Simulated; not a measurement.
# Bands by layer and vacuum level of monolayer T-ZrS2, part 4 of 4

Aim: the bands that angle-resolved photoemission would see on monolayer T-ZrS2, and the vacuum level.

DFT, PBEsol, plane-wave PAW, default files, scalar-relativistic.

So far, gap on the k-mesh (eV): step 2 (relaxing the atoms) 1.03; step 3 (bands by layer) 1.04; step 4 (field of 0.05 V/Å) 1.04; step 5 (field of 0.1 V/Å) 1.04; step 6 (field of 0.2 V/Å) 1.04.

### Step 7. Field of 0.3 V/Å

A field of 0.3 V/Å is put across the sheet, as a gate would, with the atoms held; the dipole correction keeps the images out.

Contents of input.yaml:

```yaml
crystal:
  lattice:
    - [3.6299990409, -3.0e-10, 0.0]
    - [-1.8149995202, 3.1436713853, 0.0]
    - [0.0, 0.0, 17.91564]
  atoms:
    - { symbol: S, position: [0.3333333333, 0.6666666667, 0.5806555868] }
    - { symbol: Zr, position: [0.0, 0.0, 0.5] }
    - { symbol: S, position: [0.6666666667, 0.3333333333, 0.4193444132] }
kpoints:
  mp_grid: { grid: [12, 12, 1] }
  band_path:
    path:
      - [0.3333333333333, 0.3333333333333, 0.0]
      - [0.0, 0.0, 0.0]
      - [0.5, 0.0, 0.0]
      - [0.3333333333333, 0.3333333333333, 0.0]
    npoints: 16
scf:
  occupations: { method: fermi_dirac, width: 0.02 }
  n_extra_bands: 8
hamiltonian:
  xc: pbesol
  pseudopotentials: { kind: paw }
output:
  forces: true
  write_potential: true
  volumetric_format: []
  fatbands: true
efield:
  axis: 3
  dipole_correction: true
  amplitude: 0.3
```

Launch:

```console
dft run input.yaml --threads 4 --pin off --max-ram 11264MiB --backend cpu --events-out ev --progress --plain --runs-dir out
```

Numbers of over 12 decimals in the logs are rounded to 6 here.

What it wrote:

```text
[...]
Crystal: 3 atoms, lattice volume = 204.445 Å³
Basis set: ecut = 420 eV, 3923 PW (Γ), exchange–correlation on 50×50×240 points (8 copies of the dense FFT grid, shifted against one another)
Bands: 20, of which v1, the nominal top of the filled ones, is band 12 counted from 1 (11 counted from 0)
Symmetry: 6 space group operations
k-points: 19 of 144 (time reversal used)
[...]
SCF iter   1: F=—  HF=-5903.937274 eV  |F-HF|=—  |Δ(HF+E_count)|=         —  Δρ=2.80e-2  dr2=2.52e0  ethr=3.10e-3  p=0.094 e·Å  D=8.33e-2 V/Å  ΔV_dip=-1.49 eV  dr2_dipole=3.78e-4  V_vac-E_F(+/−)=8.76/5.59 eV  ⟨swp⟩=8.2  Hψ=2529  notcnv=0
[...]
SCF iter  10: F=-5903.127203 eV  HF=-5903.127203 eV  |F-HF|=4.44e-8  |Δ(HF+E_count)|=   8.18e-8  Δρ=2.65e-6  dr2=4.38e-8  ethr=4.17e-10  p=0.089 e·Å  D=7.91e-2 V/Å  ΔV_dip=-1.42 eV  dr2_dipole=8.54e-9  V_vac-E_F(+/−)=7.40/4.16 eV  ⟨swp⟩=20.8  Hψ=3546  notcnv=0
SCF 1 converged in 10 iterations: F = -5903.127203 eV  dr2 = 4.38e-8
[...]
SCF converged after 10 iterations
Free energy (F): -5903.127203 eV
[...]
Internal energy: -5903.127203 eV  (E = F + TS)
E sigma→0 (E₀):  -5903.127203 eV
Fermi energy:    -1.449982 eV
Dipole field:    D = 0.078984 V/Å  (p = 0.089239 e·Å, saw-weighted, corrected)
Work function:   not extracted (applied field tilts the vacuum); planar V_es + V_field profile in the machine report
[...]
--- Forces (eV/Å), atoms counted from 1 ---
  atom   1  S     -0.00000000    -0.00000000    -0.00751657
  atom   2  Zr    -0.00000000    -0.00000000     0.11930677
  atom   3  S      0.00000000     0.00000000    -0.11168328
  max |Σ_I F_I| component: 1.07e-4 eV/Å
--- Band table (eV; the first three rows and the last of 19) ---
  k-point 0: bands = [... 8 lower, -4.6755, -2.8890, -1.9656, -1.9656, -0.3430, -0.3430, 0.6008, 3.1953, ... 4 higher]
  k-point 1: bands = [... 8 lower, -4.6297, -2.7072, -2.4626, -2.1860, -0.2675, -0.0752, 0.7079, 2.9410, ... 4 higher]
  k-point 2: bands = [... 8 lower, -4.5181, -3.4330, -2.5719, -2.4384, -0.3382, 0.4353, 0.9805, 2.5471, ... 4 higher]
  k-point 18: bands = [... 8 lower, -5.1803, -3.8915, -3.8173, -3.5926, 0.4192, 1.2112, 1.2193, 3.4216, ... 4 higher]
```

It took 11 s on 4 threads of Arm Neoverse V1, shared host; peak memory 0.45 GiB.

This step gave:

* free energy: -5903.1272 eV
* Fermi energy: -1.450 eV
* dipole of the cell along the normal: 0.089 e*A

The electronic bands at the labelled points (eV, zero at the valence-band maximum; v1 is the highest filled band, c1 the lowest empty one):

```csv
point,v4,v3,v2,v1,c1,c2,c3
K,-3.21,-1.93,-1.85,-1.63,2.38,3.18,3.19
halfway,-2.78,-2.02,-1.60,-0.52,2.05,2.34,3.58
Γ,-2.71,-0.92,0.00,0.00,1.62,1.62,2.57
halfway,-2.45,-2.37,-0.89,-0.50,1.42,2.86,3.24
M,-2.49,-2.36,-1.22,-0.95,1.04,3.45,3.78
halfway,-2.32,-2.18,-1.85,-1.28,1.78,3.37,3.45
K,-3.21,-1.93,-1.85,-1.63,2.38,3.18,3.19
```

The electronic bands as a text plot (rows in eV, shown from -4.4 to 2.6 only):

```
    2.4 |+++++   +++++          +     +++                     +++
    2.1 |     ++++++++++++           +                      ++
    1.8 |                 ++++     ++                      +
    1.5 |                     ++++++ +++++++            +++
    1.3 |                                   +++++     ++
    1.0 |                                        +++++
    0.7 |
    0.4 |
    0.1 |                     *****
   -0.2 |                    *** ****
   -0.5 |           **********      *********
   -0.8 |        ***     * **********   **** **
   -1.1 |     ***      ** *          *      ************
   -1.4 |  ***        *  *            **                ******
   -1.7 |**        *** **               *                **   ***
   -1.9 |**************                  *                 ******
   -2.2 |    ******                       **   **************
   -2.5 |    ******    *******      ********************    **
   -2.8 |  **      ****    **********             ******      *
   -3.1 |**         ***  **          *************      ****   **
   -3.4 |*****************              *****               *****
   -3.7 |  ******         ****     *****     **              **
   -4.0 |                     *****            **          **
   -4.3 |                                        **********
         K                      Γ                    M          K
```

The two runs compared:

```csv
quantity,this run,base run,difference
gap on the k-mesh (eV),1.0422,1.0419,3.2e-4
```

On this path the gap is indirect, 1.04 eV, with the valence top at Γ and the conduction bottom at M. The least direct gap is 1.62 eV.

### Step 8. Field of 0.4 V/Å

A field of 0.4 V/Å is put across the sheet, as a gate would, with the atoms held; the dipole correction keeps the images out.

Changes to input.yaml since step 7:

```diff
@@ -32,2 +32,2 @@
   dipole_correction: true
-  amplitude: 0.3
+  amplitude: 0.4
```

What it wrote:

```text
[...]
Crystal: 3 atoms, lattice volume = 204.445 Å³
Basis set: ecut = 420 eV, 3923 PW (Γ), exchange–correlation on 50×50×240 points (8 copies of the dense FFT grid, shifted against one another)
Bands: 20, of which v1, the nominal top of the filled ones, is band 12 counted from 1 (11 counted from 0)
Symmetry: 6 space group operations
k-points: 19 of 144 (time reversal used)
[...]
SCF iter   1: F=—  HF=-5903.949938 eV  |F-HF|=—  |Δ(HF+E_count)|=         —  Δρ=2.80e-2  dr2=2.52e0  ethr=3.10e-3  p=0.138 e·Å  D=1.22e-1 V/Å  ΔV_dip=-2.18 eV  dr2_dipole=1.72e-3  V_vac-E_F(+/−)=9.26/5.21 eV  ⟨swp⟩=8.3  Hψ=2529  notcnv=0
[...]
SCF iter  10: F=-5903.137630 eV  HF=-5903.137630 eV  |F-HF|=5.10e-9  |Δ(HF+E_count)|=   6.03e-9  Δρ=2.27e-6  dr2=8.43e-9  ethr=4.17e-10  p=0.119 e·Å  D=1.05e-1 V/Å  ΔV_dip=-1.89 eV  dr2_dipole=1.27e-9  V_vac-E_F(+/−)=7.91/3.59 eV  ⟨swp⟩=20.7  Hψ=3394  notcnv=0
SCF 1 converged in 10 iterations: F = -5903.137630 eV  dr2 = 8.43e-9
[...]
SCF converged after 10 iterations
Free energy (F): -5903.137630 eV
[...]
Internal energy: -5903.137630 eV  (E = F + TS)
E sigma→0 (E₀):  -5903.137630 eV
Fermi energy:    -1.452183 eV
Dipole field:    D = 0.105445 V/Å  (p = 0.119136 e·Å, saw-weighted, corrected)
Work function:   not extracted (applied field tilts the vacuum); planar V_es + V_field profile in the machine report
[...]
--- Forces (eV/Å), atoms counted from 1 ---
  atom   1  S     -0.00000000    -0.00000000    -0.02546364
  atom   2  Zr    -0.00000000    -0.00000000     0.15916238
  atom   3  S      0.00000000     0.00000000    -0.13366899
  max |Σ_I F_I| component: 2.97e-5 eV/Å
--- Band table (eV; the first three rows and the last of 19) ---
  k-point 0: bands = [... 8 lower, -4.6779, -2.8916, -1.9679, -1.9679, -0.3453, -0.3453, 0.5974, 2.9364, ... 4 higher]
  k-point 1: bands = [... 8 lower, -4.6322, -2.7099, -2.4649, -2.1883, -0.2697, -0.0774, 0.7043, 2.9057, ... 4 higher]
  k-point 2: bands = [... 8 lower, -4.5206, -3.4352, -2.5741, -2.4409, -0.3405, 0.4331, 0.9768, 2.5367, ... 4 higher]
  k-point 18: bands = [... 8 lower, -5.1832, -3.9063, -3.8072, -3.5944, 0.4170, 1.2075, 1.2183, 3.4104, ... 4 higher]
```

The job ended after 11 s (4 threads; peak memory 0.45 GiB; 32 s of CPU time).

This step gave:

```yaml
free_energy: -5903.1376 eV
fermi_energy: -1.452 eV
dipole_of_the_cell_along_the_normal: 0.119 e*A
```

The electronic bands at the labelled points (eV, zero at the valence-band maximum; v1 is the highest filled band, c1 the lowest empty one):

```csv
point,v4,v3,v2,v1,c1,c2,c3
K,-3.21,-1.94,-1.84,-1.63,2.38,3.17,3.19
halfway,-2.78,-2.02,-1.60,-0.52,2.05,2.34,3.58
Γ,-2.71,-0.92,0.00,0.00,1.62,1.62,2.56
halfway,-2.45,-2.37,-0.89,-0.50,1.42,2.86,3.24
M,-2.49,-2.36,-1.22,-0.95,1.04,3.45,3.78
halfway,-2.33,-2.17,-1.85,-1.28,1.78,3.37,3.45
K,-3.21,-1.94,-1.84,-1.63,2.38,3.17,3.19
```

The electronic bands as a text plot (rows in eV, shown from -4.4 to 2.6 only):

```
    2.4 |+++++   +++++          +     +++                     +++
    2.1 |     ++++++++++++           +                      ++
    1.8 |                 ++++     ++                      +
    1.5 |                     ++++++ +++++++            +++
    1.3 |                                   +++++     ++
    1.0 |                                        +++++
    0.7 |
    0.4 |
    0.1 |                     *****
   -0.2 |                    *** ****
   -0.5 |           **********      *********
   -0.8 |        ***     * **********   **** **
   -1.1 |     ***      ** *          *      ************
   -1.4 |  ***        *  *            **                *******
   -1.7 |**        *** **               *                **    **
   -1.9 |**************                  *                 ******
   -2.2 |    ******                       **   **************
   -2.5 |    ******    *******      ********************    **
   -2.8 |  **      ****    **********             ******      *
   -3.1 |**         ***  **          *************      ****   **
   -3.4 |*****************              *****               *****
   -3.7 |  ******         ****     *****     **              **
   -4.0 |                     *****            **          **
   -4.3 |                                        **********
         K                      Γ                    M          K
```

Side by side:

```csv
quantity,this run,base run,difference
gap on the k-mesh (eV),1.0424,1.0419,5.8e-4
```

The path shows an indirect gap of 1.04 eV (valence top at Γ, conduction bottom at M). The least direct gap is 1.62 eV.

### Step 9. Results

```yaml
ionisation_potential: 6.38 eV
electron_affinity_kohn_sham: 5.33 eV
```

**Reading.** The valence top of monolayer T-ZrS2 lies 6.38 eV below the vacuum and the lowest empty level 5.33 eV. The gap on the path is indirect, from Γ to M. At 21.2 eV the valence spectrum has its highest listed peaks within 9.85 eV at 1.2 eV (S 3p), 2.4 eV (Zr 4d) and 3.2 eV (Zr 4d). At 1486.7 eV the valence spectrum has its highest listed peaks within 13 eV at 2.4 eV (mixed, S 3p leading), 3.2 eV (S 3p) and 11.4 eV (S 3s), and the deeper Zr 4p line at 26.8 eV is higher still (without the spin–orbit splitting that a measurement shows). The shell named is the one with most of the intensity, cross sections included, not always the one with most states there. With a field of 0.4 V/Å along the normal, the gap stays within 0.02 eV. The in-plane lattice is the parent's, not this functional's own, and band edges are sensitive to such strain. The affinity uses the Kohn–Sham gap, which is too small, so the true affinity is lower and the true ionisation potential usually higher.

[Logs are printed without paths, hosts, clocks, repeated set-up lines and the standing remarks that a program may print on its own settings, such as how far it seeks lower states.]

[Hosts, paths, dates, database ids (printed as entryN), source tags and the programs' standing remarks are cut or masked in the printed files.]

[Maps of the electrostatic potential energy from the program leave out the sawtooth potential of an applied field or a dipole correction, so their vacuum need not be flat; work functions include it.]
